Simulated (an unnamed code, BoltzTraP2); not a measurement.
Consider LiCNO, space group R3m.

It takes space group R3m (No. 160, trigonal). The conventional cell has a = 3.236 Å, b = 3.236 Å, c = 14.249 Å, α = 90.00°, β = 90.00°, γ = 120.00°. Nearest to Li lie 3 N at 2.14 Å and 3 O at 2.27 Å. Nearest to C lie 1 N at 1.19 Å and 1 O at 1.22 Å. N has 1 C at 1.19 Å and 3 Li at 2.14 Å nearest. Nearest to O lie 1 C at 1.22 Å and 3 Li at 2.27 Å. Farther neighbours and most contacts between anions are not listed.

```cif
data_structure
_symmetry_space_group_name_H-M 'P 1'
_symmetry_Int_Tables_number 1
_cell_length_a 5.1040
_cell_length_b 5.1040
_cell_length_c 5.1040
_cell_angle_alpha 36.963
_cell_angle_beta 36.963
_cell_angle_gamma 36.963
_cell_volume 43.07
loop_
_atom_site_label
_atom_site_type_symbol
_atom_site_fract_x
_atom_site_fract_y
_atom_site_fract_z
_atom_site_occupancy
Li1 Li 0.00691 0.00691 0.00691 1
C2 C 0.49709 0.49709 0.49709 1
N3 N 0.41349 0.41349 0.41349 1
O4 O 0.58251 0.58251 0.58251 1
```

Computed with the unnamed code: DFT PBEsol, scalar-relativistic, plane waves, PAW. Run with cutoff 420 eV, 9×9×9 k-mesh, fixed occupations. The continuum model cannot tell whether a carrier traps itself on a few atoms, as holes do in many halides and oxides. Semilocal functionals usually give gaps that are too small, and light masses that are too light along with them.

Predict the ε∞.

With one main axis (trigonal system), two principal values must be equal and the third, along that axis, is free. The principal values of the ε∞ are 2.20, 2.20 and 3.28.

ε∞:

```
2.20 0.00 0.00
0.00 2.20 0.00
0.00 0.00 3.28
```

Measured cost of this study's runs, whether or not they are used above (LiCNO, 4 atoms), all on 2 threads of Arm Neoverse V2, shared host:

| program | run | level | k-mesh | cutoff | dense mesh | runs | wall time |
| --- | --- | --- | --- | --- | --- | --- | --- |
| unnamed code | SCF | PBEsol | 6×6×6 | 420 eV | – | 1 | 1.1 s |
| unnamed code | cell relaxation | PBEsol | 9×9×9 | 420 eV | – | 3 | 8.5 to 30 s each |
| unnamed code | SCF | PBEsol | 9×9×9 | 420 eV | – | 1 | 2.4 s |
| unnamed code | SCF, dense-mesh levels and bands, from a saved state | PBEsol | 9×9×9 | 420 eV | 18×18×18 | 1 | 18 s |
| unnamed code | SCF and states at listed k-points, from a saved state | PBEsol | 9×9×9 | 420 eV | – | 3 | 4.2 to 10 s each |
| BoltzTraP2 | BoltzTraP2 interpolation and integration | PBEsol | – | – | 18×18×18 | 1 | 6 s |
| unnamed code | relaxation of atoms and states at listed k-points | PBEsol | 6×6×6 | 420 eV | – | 6 | 8 to 19 s each |
| unnamed code | DFPT phonons | PBEsol | 9×9×9 | 420 eV | – | 1 | 83 s |
| unnamed code | SCF | r2SCAN | 9×9×9 | 500 eV | – | 1 | 7.7 s |
| unnamed code | SCF, dense-mesh levels and bands, from a saved state | r2SCAN | 9×9×9 | 500 eV | 18×18×18 | 1 | 34 s |
| unnamed code | SCF and states at listed k-points, from a saved state | r2SCAN | 9×9×9 | 500 eV | – | 3 | 7.9 to 19 s each |
| BoltzTraP2 | BoltzTraP2 interpolation and integration | r2SCAN | – | – | 18×18×18 | 1 | 6.1 s |

[Launcher and loader lines and one remark on files are left out of these logs.]

[Logs are printed without paths, hosts, clocks, repeated set-up lines and the standing remarks that a program may print on its own settings, such as how far it seeks lower states.]

[Hosts, paths, dates, database ids (printed as entryN), source tags and the programs' standing remarks are cut or masked in the printed files.]
